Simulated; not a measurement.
# H_N in AlGaN2 (P3m1), charge 0

Wanted: the geometry of H_N at charge 0 in AlGaN2 (P3m1), and the states that it brings. We take a cell of 72 host atoms with 1 N taken out and 1 H put in.

Main program and level: unnamed code; plane-wave PAW DFT, PBEsol; relaxation and single points of a defect supercell.

### Step 1. The starting structure

The cell holds 72 atoms: 18 Al, 18 Ga, 35 N and 1 H. Its edges and angles: a = 9.440 Å, b = 9.440 Å, c = 10.193 Å, α = 90.0°, β = 90.0°, γ = 120.0°. It derives from AlGaN2 (space group P3m1). Nearest the centre at fractional (0.556, 0.444, 0.556): H39 at 0.00 Å, Al57 at 1.91 Å, Al33 at 1.91 Å, Al65 at 1.91 Å, Ga38 at 1.96 Å, N60 at 3.07 Å, N36 at 3.07 Å, N68 at 3.07 Å.

As a file:

```xyz
72
Lattice="9.4401 0.0000 0.0000 -4.7200 8.1753 0.0000 0.0000 0.0000 10.1926" Properties=species:S:1:pos:R:3 pbc="T T T"
Al    0.0000    0.0000    5.0939
Ga    1.5733    0.9084    2.5339
N     1.5733    0.9084    0.5736
N     0.0000    0.0000    3.1959
Al    0.0000    0.0000   10.1902
Ga    1.5733    0.9084    7.6302
N     1.5733    0.9084    5.6700
N     0.0000    0.0000    8.2923
Al   -1.5733    2.7251    5.0939
Ga    0.0000    3.6335    2.5339
N     0.0000    3.6335    0.5736
N    -1.5733    2.7251    3.1959
Al   -1.5733    2.7251   10.1902
Ga    0.0000    3.6335    7.6302
N     0.0000    3.6335    5.6700
N    -1.5733    2.7251    8.2923
Al   -3.1467    5.4502    5.0939
Ga   -1.5733    6.3586    2.5339
N    -1.5733    6.3586    0.5736
N    -3.1467    5.4502    3.1959
Al   -3.1467    5.4502   10.1902
Ga   -1.5733    6.3586    7.6302
N    -1.5733    6.3586    5.6700
N    -3.1467    5.4502    8.2923
Al    3.1467    0.0000    5.0939
Ga    4.7200    0.9084    2.5339
N     4.7200    0.9084    0.5736
N     3.1467    0.0000    3.1959
Al    3.1467    0.0000   10.1902
Ga    4.7200    0.9084    7.6302
N     4.7200    0.9084    5.6700
N     3.1467    0.0000    8.2923
Al    1.5733    2.7251    5.0939
Ga    3.1467    3.6335    2.5339
N     3.1467    3.6335    0.5736
N     1.5733    2.7251    3.1959
Al    1.5733    2.7251   10.1902
Ga    3.1467    3.6335    7.6302
H     3.1467    3.6335    5.6700
N     1.5733    2.7251    8.2923
Al    0.0000    5.4502    5.0939
Ga    1.5733    6.3586    2.5339
N     1.5733    6.3586    0.5736
N     0.0000    5.4502    3.1959
Al    0.0000    5.4502   10.1902
Ga    1.5733    6.3586    7.6302
N     1.5733    6.3586    5.6700
N     0.0000    5.4502    8.2923
Al    6.2934    0.0000    5.0939
Ga    7.8667    0.9084    2.5339
N     7.8667    0.9084    0.5736
N     6.2934    0.0000    3.1959
Al    6.2934    0.0000   10.1902
Ga    7.8667    0.9084    7.6302
N     7.8667    0.9084    5.6700
N     6.2934    0.0000    8.2923
Al    4.7200    2.7251    5.0939
Ga    6.2934    3.6335    2.5339
N     6.2934    3.6335    0.5736
N     4.7200    2.7251    3.1959
Al    4.7200    2.7251   10.1902
Ga    6.2934    3.6335    7.6302
N     6.2934    3.6335    5.6700
N     4.7200    2.7251    8.2923
Al    3.1467    5.4502    5.0939
Ga    4.7200    6.3586    2.5339
N     4.7200    6.3586    0.5736
N     3.1467    5.4502    3.1959
Al    3.1467    5.4502   10.1902
Ga    4.7200    6.3586    7.6302
N     4.7200    6.3586    5.6700
N     3.1467    5.4502    8.2923
```

The host's dielectric constants go in as inputs: (5.11, 5.11, 5.28) for the electrons alone, (9.11, 9.11, 10.27) with the ions, from a response run on this crystal (DFPT, PBEsol) at that run's own cell.

The cell's shortest repeat is 9.4 Å.

### Step 2. Relaxation, PBEsol

Each atom starts 0.05 Å or so off its site in a random direction: a symmetric start keeps its symmetry, and would miss off-centre moves and Jahn–Teller distortions. Forces are taken at one point at (¼, ¼, ¼).

q0.relax/input.yaml

```yaml
crystal:
  lattice:
    - [9.44005648, 0.0, 0.0]
    - [-4.72002824, 8.17532872, 0.0]
    - [0.0, 0.0, 10.19263602]
  atoms:
    - { symbol: Al, position: [0.0, 0.0, 0.49976451] }
    - { symbol: Ga, position: [0.22222222, 0.11111111, 0.24860215] }
    - { symbol: "N", position: [0.22222222, 0.11111111, 0.05627952] }
    - { symbol: "N", position: [0.0, 0.0, 0.31355382] }
    - { symbol: Al, position: [0.0, 0.0, 0.99976451] }
    - { symbol: Ga, position: [0.22222222, 0.11111111, 0.74860215] }
    - { symbol: "N", position: [0.22222222, 0.11111111, 0.55627952] }
    - { symbol: "N", position: [0.0, 0.0, 0.81355382] }
    - { symbol: Al, position: [0.0, 0.33333333, 0.49976451] }
    - { symbol: Ga, position: [0.22222222, 0.44444444, 0.24860215] }
    - { symbol: "N", position: [0.22222222, 0.44444444, 0.05627952] }
    - { symbol: "N", position: [0.0, 0.33333333, 0.31355382] }
    - { symbol: Al, position: [0.0, 0.33333333, 0.99976451] }
    - { symbol: Ga, position: [0.22222222, 0.44444444, 0.74860215] }
    - { symbol: "N", position: [0.22222222, 0.44444444, 0.55627952] }
    - { symbol: "N", position: [0.0, 0.33333333, 0.81355382] }
    - { symbol: Al, position: [0.0, 0.66666667, 0.49976451] }
    - { symbol: Ga, position: [0.22222222, 0.77777778, 0.24860215] }
    - { symbol: "N", position: [0.22222222, 0.77777778, 0.05627952] }
    - { symbol: "N", position: [0.0, 0.66666667, 0.31355382] }
    - { symbol: Al, position: [0.0, 0.66666667, 0.99976451] }
    - { symbol: Ga, position: [0.22222222, 0.77777778, 0.74860215] }
    - { symbol: "N", position: [0.22222222, 0.77777778, 0.55627952] }
    - { symbol: "N", position: [0.0, 0.66666667, 0.81355382] }
    - { symbol: Al, position: [0.33333333, 0.0, 0.49976451] }
    - { symbol: Ga, position: [0.55555556, 0.11111111, 0.24860215] }
    - { symbol: "N", position: [0.55555556, 0.11111111, 0.05627952] }
    - { symbol: "N", position: [0.33333333, 0.0, 0.31355382] }
    - { symbol: Al, position: [0.33333333, 0.0, 0.99976451] }
    - { symbol: Ga, position: [0.55555556, 0.11111111, 0.74860215] }
    - { symbol: "N", position: [0.55555556, 0.11111111, 0.55627952] }
    - { symbol: "N", position: [0.33333333, 0.0, 0.81355382] }
    - { symbol: Al, position: [0.33333333, 0.33333333, 0.49976451] }
    - { symbol: Ga, position: [0.55555556, 0.44444444, 0.24860215] }
    - { symbol: "N", position: [0.55555556, 0.44444444, 0.05627952] }
    - { symbol: "N", position: [0.33333333, 0.33333333, 0.31355382] }
    - { symbol: Al, position: [0.33333333, 0.33333333, 0.99976451] }
    - { symbol: Ga, position: [0.55555556, 0.44444444, 0.74860215] }
    - { symbol: H, position: [0.55555556, 0.44444444, 0.55627952] }
    - { symbol: "N", position: [0.33333333, 0.33333333, 0.81355382] }
    - { symbol: Al, position: [0.33333333, 0.66666667, 0.49976451] }
    - { symbol: Ga, position: [0.55555556, 0.77777778, 0.24860215] }
    - { symbol: "N", position: [0.55555556, 0.77777778, 0.05627952] }
    - { symbol: "N", position: [0.33333333, 0.66666667, 0.31355382] }
    - { symbol: Al, position: [0.33333333, 0.66666667, 0.99976451] }
    - { symbol: Ga, position: [0.55555556, 0.77777778, 0.74860215] }
    - { symbol: "N", position: [0.55555556, 0.77777778, 0.55627952] }
    - { symbol: "N", position: [0.33333333, 0.66666667, 0.81355382] }
    - { symbol: Al, position: [0.66666667, 0.0, 0.49976451] }
    - { symbol: Ga, position: [0.88888889, 0.11111111, 0.24860215] }
    - { symbol: "N", position: [0.88888889, 0.11111111, 0.05627952] }
    - { symbol: "N", position: [0.66666667, 0.0, 0.31355382] }
    - { symbol: Al, position: [0.66666667, 0.0, 0.99976451] }
    - { symbol: Ga, position: [0.88888889, 0.11111111, 0.74860215] }
    - { symbol: "N", position: [0.88888889, 0.11111111, 0.55627952] }
    - { symbol: "N", position: [0.66666667, 0.0, 0.81355382] }
    - { symbol: Al, position: [0.66666667, 0.33333333, 0.49976451] }
    - { symbol: Ga, position: [0.88888889, 0.44444444, 0.24860215] }
    - { symbol: "N", position: [0.88888889, 0.44444444, 0.05627952] }
    - { symbol: "N", position: [0.66666667, 0.33333333, 0.31355382] }
    - { symbol: Al, position: [0.66666667, 0.33333333, 0.99976451] }
    - { symbol: Ga, position: [0.88888889, 0.44444444, 0.74860215] }
    - { symbol: "N", position: [0.88888889, 0.44444444, 0.55627952] }
    - { symbol: "N", position: [0.66666667, 0.33333333, 0.81355382] }
    - { symbol: Al, position: [0.66666667, 0.66666667, 0.49976451] }
    - { symbol: Ga, position: [0.88888889, 0.77777778, 0.24860215] }
    - { symbol: "N", position: [0.88888889, 0.77777778, 0.05627952] }
    - { symbol: "N", position: [0.66666667, 0.66666667, 0.31355382] }
    - { symbol: Al, position: [0.66666667, 0.66666667, 0.99976451] }
    - { symbol: Ga, position: [0.88888889, 0.77777778, 0.74860215] }
    - { symbol: "N", position: [0.88888889, 0.77777778, 0.55627952] }
    - { symbol: "N", position: [0.66666667, 0.66666667, 0.81355382] }
  host:
    repeats: [3, 3, 2]
    atoms:
      - { symbol: Al, position: [0.0, 0.0, 0.99952902] }
      - { symbol: Ga, position: [0.66666667, 0.33333333, 0.4972043] }
      - { symbol: "N", position: [0.66666667, 0.33333333, 0.11255905] }
      - { symbol: "N", position: [0.0, 0.0, 0.62710764] }
basis:
  ecutwfc: 420
  xc_grid: 2
hamiltonian:
  xc: pbesol
kpoints:
  mp_grid: { grid: [1, 1, 1], shift: [0.25, 0.25, 0.25] }
scf:
  occupations: { method: fixed }
  max_iter: 60
output:
  forces: true
  charged_corrections:
    epsilon: [5.11, 5.11, 5.28]
    static_epsilon: [9.11, 9.11, 10.27]
    defect_position: [0.555556, 0.444444, 0.55628]
relax:
  f_tol: 0.02
  max_steps: 80
  random_displacement: { amplitude: 0.05, seed: 7233 }
checkpoint:
  write: "../q0.relax.run"
  compress: false
  write_wavefunctions: true
  write_every: 100000
```

Launch:

```console
> dft run input.yaml --threads 4 --pin off --max-ram 7536MiB --backend cpu --events-out ev --progress --plain --runs-dir out
```

Numbers of over 12 decimals in the logs are rounded to 6 here.

The log of the run:

```text
[... repeated set-up lines and file paths are left out, and long positions are rounded to six places ...]
Engine: dft, aarch64-unknown-linux-gnu
Pseudopotentials: kind: paw
Pseudopotential: Al, paw, valence charge 3, recommended cutoff 420 eV (normal), Al.paw
Pseudopotential: Ga, paw, valence charge 13, recommended cutoff 420 eV (normal), Ga.paw
Pseudopotential: N, paw, valence charge 5, recommended cutoff 420 eV (normal), N.paw
Pseudopotential: H, paw, valence charge 1, recommended cutoff 420 eV (normal), H.paw
Functional definition: PBEsol
  exchange = pbesol_x
  correlation = pbesol_c
Crystal: 72 atoms, lattice volume = 786.622 Å³
Basis set: ecut = 420 eV, 15335 PW (Γ), exchange–correlation on 128×128×144 points (8 copies of the dense FFT grid, shifted against one another)
Bands: 304, of which v1, the nominal top of the filled ones, is band 232 counted from 1 (231 counted from 0)
Symmetry: 1 space group operations
k-points: 1
Non-local potential: Al, projectors of the file, l = 0: 2, l = 1: 2, l = 2: 1
Non-local potential: Ga, projectors of the file, l = 0: 2, l = 1: 2, l = 2: 3, l = 3: 1
Non-local potential: N, projectors of the file, l = 0: 2, l = 1: 2, l = 2: 1
Non-local potential: H, projectors of the file, l = 0: 2, l = 1: 1
PAW form: soft (Blöchl's): semilocal exchange-correlation on the pseudo side does not see the compensation charge
PAW frozen core: Al, regenerated for the run's functional, and the local potential with it (the file was generated under x = pbe(κ = 0.804, μ = 0.219515), c = pbe(β = 0.066725))
PAW frozen core: Ga, regenerated for the run's functional, and the local potential with it (the file was generated under x = pbe(κ = 0.804, μ = 0.219515), c = pbe(β = 0.066725))
PAW frozen core: N, regenerated for the run's functional, and the local potential with it (the file was generated under x = pbe(κ = 0.804, μ = 0.219515), c = pbe(β = 0.066725))
PAW one-centre angular grid: Al, 110 points (default); XC on 64 Gauss nodes
PAW one-centre angular grid: Ga, 590 points (default); XC on 64 Gauss nodes
PAW one-centre angular grid: N, 110 points (default); XC on 64 Gauss nodes
PAW one-centre angular grid: H, 110 points (default); XC on 64 Gauss nodes
Initial density: superposition of atomic densities (neutral atoms: chi_scale 0, normalization atom), corrected by the library's trained network
Initial wavefunctions: pseudopotential atomic-orbital guess
Functional: x = pbesol(κ = 0.804, μ = 0.123457), c = pbesol(β = 0.046)
SCF iter   1: F=—  HF=-90148.693489 eV  |F-HF|=—  |Δ(HF+E_count)|=         —  Δρ=1.58e-2  dr2=2.80e0  ethr=1.77e-3  ⟨swp⟩=5.0  Hψ=1001  notcnv=0  defer=70
preconditioner: auto → Resta (q_TF=auto, 2.499 Å⁻¹)  ε∞=4.4  [insulator: Δε(μ)=0.370 eV  Ē_g=15.450 eV  n_scr=212 (ndim 8)  ℏωp=28.5 eV  f_vac=0.000  ε∞_Penn≈4.4]
SCF iter   2: F=—  HF=-90147.992583 eV  |F-HF|=—  |Δ(HF+E_count)|=   7.01e-1  Δρ=5.22e-3  dr2=3.09e-1  ethr=6.04e-4  ⟨swp⟩=2.0  Hψ=389  notcnv=0  defer=70
SCF iter   3: F=—  HF=-90147.913776 eV  |F-HF|=—  |Δ(HF+E_count)|=   7.88e-2  Δρ=2.27e-3  dr2=6.78e-2  ethr=6.67e-5  ⟨swp⟩=2.0  Hψ=379  notcnv=0  defer=70
SCF iter   4: F=—  HF=-90147.906679 eV  |F-HF|=—  |Δ(HF+E_count)|=   7.10e-3  Δρ=4.20e-3  dr2=2.79e-1  ethr=1.46e-5  ⟨swp⟩=3.0  Hψ=455  notcnv=0  defer=70  recentre
SCF iter   5: F=—  HF=-90147.902456 eV  |F-HF|=—  |Δ(HF+E_count)|=   4.22e-3  Δρ=1.49e-3  dr2=3.13e-2  ethr=1.46e-5  ⟨swp⟩=3.0  Hψ=375  notcnv=0  defer=70
SCF iter   6: F=—  HF=-90147.898171 eV  |F-HF|=—  |Δ(HF+E_count)|=   4.29e-3  Δρ=1.10e-3  dr2=1.93e-2  ethr=6.74e-6  ⟨swp⟩=2.0  Hψ=371  notcnv=0  defer=70
SCF iter   7: F=—  HF=-90147.896516 eV  |F-HF|=—  |Δ(HF+E_count)|=   1.65e-3  Δρ=3.68e-4  dr2=2.09e-3  ethr=4.15e-6  ⟨swp⟩=2.0  Hψ=346  notcnv=0  defer=69
SCF iter   8: F=—  HF=-90147.896195 eV  |F-HF|=—  |Δ(HF+E_count)|=   3.21e-4  Δρ=1.56e-4  dr2=4.02e-4  ethr=4.50e-7  ⟨swp⟩=1.0  Hψ=304  notcnv=0  defer=67
SCF iter   9: F=—  HF=-90147.896164 eV  |F-HF|=—  |Δ(HF+E_count)|=   3.16e-5  Δρ=6.49e-5  dr2=5.13e-5  ethr=8.66e-8  ⟨swp⟩=2.0  Hψ=344  notcnv=0  defer=67
SCF iter  10: F=—  HF=-90147.896163 eV  |F-HF|=—  |Δ(HF+E_count)|=   9.00e-7  Δρ=4.84e-5  dr2=3.59e-5  ethr=1.11e-8  ⟨swp⟩=2.0  Hψ=369  notcnv=0  defer=67
SCF iter  11: F=-90147.896160 eV  HF=-90147.896160 eV  |F-HF|=7.33e-7  |Δ(HF+E_count)|=   2.42e-6  Δρ=1.06e-5  dr2=1.44e-6  ethr=2.16e-9  ⟨swp⟩=2.0  Hψ=773  notcnv=0
SCF 1 converged in 11 iterations: F = -90147.896160 eV  dr2 = 1.44e-6
  greatest PAW one-centre occupation: 0.996 electrons in one spin orbital (limit 2), on the Ga atom at site 1 (counted from 0), in its partial waves of l = 2
relax step   1: F+E_penalty+E_count = -90147.89615958 eV  Δ(F+E_penalty+E_count) = +0.000e0 eV  max|allowed force component| = 1.632e0 eV/Å  Δτ_max = 0.0000 Å  (11 SCF iters, dr2 threshold 1.00e-5 eV, accepted)
[... the SCF cycles and remarks between the steps are left out from here to the last step ...]
relax step   2: F+E_penalty+E_count = -90149.29950076 eV  Δ(F+E_penalty+E_count) = -1.403e0 eV  max|allowed force component| = 9.799e-1 eV/Å  Δτ_max = 0.1285 Å  (7 SCF iters, dr2 threshold 1.00e-4 eV, accepted)
relax step   3: F+E_penalty+E_count = -90149.93692322 eV  Δ(F+E_penalty+E_count) = -6.374e-1 eV  max|allowed force component| = 8.511e-1 eV/Å  Δτ_max = 0.1174 Å  (6 SCF iters, dr2 threshold 6.00e-5 eV, accepted)
relax step   4: F+E_penalty+E_count = -90150.27016963 eV  Δ(F+E_penalty+E_count) = -3.332e-1 eV  max|allowed force component| = 1.153e0 eV/Å  Δτ_max = 0.1968 Å  (5 SCF iters, dr2 threshold 1.00e-4 eV, accepted)
relax step   5: F+E_penalty+E_count = -90150.62573947 eV  Δ(F+E_penalty+E_count) = -3.556e-1 eV  max|allowed force component| = 1.120e0 eV/Å  Δτ_max = 0.1948 Å  (5 SCF iters, dr2 threshold 1.00e-4 eV, accepted)
relax step   6: F+E_penalty+E_count = -90150.93343834 eV  Δ(F+E_penalty+E_count) = -3.077e-1 eV  max|allowed force component| = 5.902e-1 eV/Å  Δτ_max = 0.1944 Å  (5 SCF iters, dr2 threshold 1.00e-4 eV, accepted)
relax step   7: F+E_penalty+E_count = -90151.08252786 eV  Δ(F+E_penalty+E_count) = -1.491e-1 eV  max|allowed force component| = 2.632e-1 eV/Å  Δτ_max = 0.1949 Å  (5 SCF iters, dr2 threshold 9.68e-5 eV, accepted)
relax step   8: F+E_penalty+E_count = -90151.15593123 eV  Δ(F+E_penalty+E_count) = -7.340e-2 eV  max|allowed force component| = 1.943e-1 eV/Å  Δτ_max = 0.1900 Å  (6 SCF iters, dr2 threshold 1.38e-5 eV, accepted)
relax step   9: F+E_penalty+E_count = -90151.21384958 eV  Δ(F+E_penalty+E_count) = -5.792e-2 eV  max|allowed force component| = 2.564e-1 eV/Å  Δτ_max = 0.1951 Å  (6 SCF iters, dr2 threshold 7.50e-6 eV, accepted)
relax step  10: F+E_penalty+E_count = -90151.26737043 eV  Δ(F+E_penalty+E_count) = -5.352e-2 eV  max|allowed force component| = 2.711e-1 eV/Å  Δτ_max = 0.1951 Å  (6 SCF iters, dr2 threshold 3.58e-5 eV, accepted)
relax step  11: F+E_penalty+E_count = -90151.29601464 eV  Δ(F+E_penalty+E_count) = -2.864e-2 eV  max|allowed force component| = 2.073e-1 eV/Å  Δτ_max = 0.2000 Å  (5 SCF iters, dr2 threshold 7.35e-5 eV, accepted)
relax step  12: F+E_penalty+E_count = -90151.30791190 eV  Δ(F+E_penalty+E_count) = -1.190e-2 eV  max|allowed force component| = 7.055e-2 eV/Å  Δτ_max = 0.0552 Å  (5 SCF iters, dr2 threshold 2.51e-5 eV, accepted)
relax step  13: F+E_penalty+E_count = -90151.31029781 eV  Δ(F+E_penalty+E_count) = -2.386e-3 eV  max|allowed force component| = 5.158e-2 eV/Å  Δτ_max = 0.0446 Å  (6 SCF iters, dr2 threshold 5.77e-7 eV, accepted)
relax step  14: F+E_penalty+E_count = -90151.31056834 eV  Δ(F+E_penalty+E_count) = -2.705e-4 eV  max|allowed force component| = 2.517e-2 eV/Å  Δτ_max = 0.0094 Å  (6 SCF iters, accepted)
SCF iter   1: F=—  HF=-90151.310407 eV  |F-HF|=—  |Δ(HF+E_count)|=         —  Δρ=1.75e-4  dr2=1.12e-4  ethr=2.42e-7  ⟨swp⟩=4.0  Hψ=609  notcnv=0  defer=70
SCF iter   2: F=—  HF=-90151.310381 eV  |F-HF|=—  |Δ(HF+E_count)|=   2.57e-5  Δρ=8.50e-5  dr2=2.70e-5  ethr=2.41e-8  ⟨swp⟩=2.0  Hψ=453  notcnv=0  defer=68
SCF iter   3: F=—  HF=-90151.310670 eV  |F-HF|=—  |Δ(HF+E_count)|=   2.89e-4  Δρ=2.26e-5  dr2=3.98e-6  ethr=5.82e-9  ⟨swp⟩=2.0  Hψ=464  notcnv=0  defer=68
SCF iter   4: F=—  HF=-90151.310670 eV  |F-HF|=—  |Δ(HF+E_count)|=   7.15e-7  Δρ=6.77e-6  dr2=4.23e-7  ethr=8.58e-10  ⟨swp⟩=2.0  Hψ=463  notcnv=0  defer=68
SCF iter   5: F=-90151.310669 eV  HF=-90151.310669 eV  |F-HF|=8.31e-8  |Δ(HF+E_count)|=   4.71e-8  Δρ=2.90e-6  dr2=6.68e-8  ethr=2.16e-11  ⟨swp⟩=4.0  Hψ=923  notcnv=0
SCF 15 converged in 5 iterations: F = -90151.310669 eV  dr2 = 6.68e-8
relax step  15: F+E_penalty+E_count = -90151.31066941 eV  Δ(F+E_penalty+E_count) = -1.011e-4 eV  max|allowed force component| = 9.802e-3 eV/Å  Δτ_max = 0.0026 Å  (5 SCF iters, accepted)
NSCF: frozen V_eff on 1 k-points
the band table was solved once a step of the walk had ended and its energy, with any forces and stress, was formed, with the checks that follow a solve (1383 applications of the Hamiltonian). They found nothing against the state; [...]
SCF converged after 5 iterations
Free energy (F): -90151.310669 eV
Harris-Foulkes:  -90151.310669 eV  (|F-HF|=8.31e-8)
Internal energy: -90151.310669 eV  (E = F + TS)
E sigma→0 (E₀):  -90151.310669 eV
Fermi energy:    9.341304 eV
--- Per-component energies (eV) ---
  E_band       = -56.071755
  E_kinetic    = 7173.879338
  E_local      = -46244.501741  (includes V_loc(G=0)·N_el)
  E_nonlocal   = 9515.100998
  E_hartree    = 21019.935134
  E_xc         = -4060.069989
  E_vxc        = -4279.319462  (∫ρ·V_xc dr)
  E_paw        = -47639.749633  (= ΣΔE_a)
  E_vpaw       = -8261.113259  (= ΣTr[D̂ρ^β])
  E_aug_tail   = 0.000859  (compensation charges beyond the density's cutoff)
  E_ewald      = -29932.767199
  E_core_change = 16.861562  (= ΣΔE_core)
  E_smearing   = -0.000000  (= −TS)
  E_closure    = 0.000000  (closes the sum)
  Σ components = -90151.310669   (vs F -90151.310669, Δ=0.00e0)
--- Forces (eV/Å), atoms counted from 1 ---
  atom   1  Al     0.00007937    -0.00099179     0.00206884
  atom   2  Ga     0.00000934    -0.00077976     0.00170889
  [... 4 atoms left out ...]
  atom   7  N     -0.00127916    -0.00224820    -0.00000875
  [... 25 atoms left out ...]
  atom  33  Al     0.00633364    -0.00136145     0.00307432
  atom  34  Ga     0.00037897    -0.00072702    -0.00045355
  [... 1 atom left out ...]
  atom  36  N      0.00031070    -0.00029773    -0.00424334
  [... 1 atom left out ...]
  atom  38  Ga     0.00344379     0.00073641    -0.00533737
  atom  39  H     -0.00029293     0.00047292     0.00007803
  [... 17 atoms left out ...]
  atom  57  Al    -0.00980212     0.00441255     0.00176605
  [... 2 atoms left out ...]
  atom  60  N      0.00074561    -0.00007735    -0.00469856
  [... 4 atoms left out ...]
  atom  65  Al     0.00302703    -0.00378269     0.00425512
  [... 2 atoms left out ...]
  atom  68  N      0.00001130     0.00010001    -0.00343660
  [... 4 atoms left out ...]
  max |Σ_I F_I| component: 9.33e-5 eV/Å
--- Band table (eV) ---
  k-point 0: bands = ["-7.0433", "-6.8176", "-6.7786", "-6.7514", [... 296 left out ...] "17.5335", "17.5735", "17.6361", "17.6820"]
--- Relaxed structure (15 steps of the walk, 15 accepted, 0 SCFs on fresh bases) ---
  F+E_penalty+E_count = -90151.31066941 eV   max|allowed force component| = 9.802e-3 eV/Å
  atoms:
    - { symbol: Al, position: [0.000820, -0.000734, 0.500727] }
    - { symbol: Ga, position: [0.221669, 0.107387, 0.246775] }
    [... 4 atoms left out ...]
    - { symbol: N, position: [0.224702, 0.113724, 0.556305] }
    [... 25 atoms left out ...]
    - { symbol: Al, position: [0.321175, 0.333306, 0.495045] }
    - { symbol: Ga, position: [0.554647, 0.445289, 0.251330] }
    [... 1 atom left out ...]
    - { symbol: N, position: [0.329401, 0.327341, 0.310310] }
    [... 1 atom left out ...]
    - { symbol: Ga, position: [0.564312, 0.436113, 0.732648] }
    - { symbol: H, position: [0.482754, 0.517235, 0.477614] }
    [... 17 atoms left out ...]
    - { symbol: Al, position: [0.667853, 0.332301, 0.512985] }
    [... 2 atoms left out ...]
    - { symbol: N, position: [0.664474, 0.335474, 0.324032] }
    [... 4 atoms left out ...]
    - { symbol: Al, position: [0.666760, 0.678771, 0.495061] }
    [... 2 atoms left out ...]
    - { symbol: N, position: [0.672667, 0.670504, 0.310283] }
    [... 4 atoms left out ...]
```

Elapsed: 2.2 min, on 4 threads of Arm Neoverse V2, shared host; peak memory 1.6 GiB; 8.4 min of CPU time.

(Continued in part 2 of 2.)

[Logs are printed without paths, hosts, clocks, repeated set-up lines and the standing remarks that a program may print on its own settings, such as how far it seeks lower states.]

[Hosts, paths, dates, database ids (printed as entryN), source tags and the programs' standing remarks are cut or masked in the printed files.]

[A defect's name tells the site on which it was built; relaxed atoms can leave that site.]

[For some hosts the program warned that the k-mesh of the response run may be too coarse for force constants and the static dielectric constant; such warnings are not shown here.]
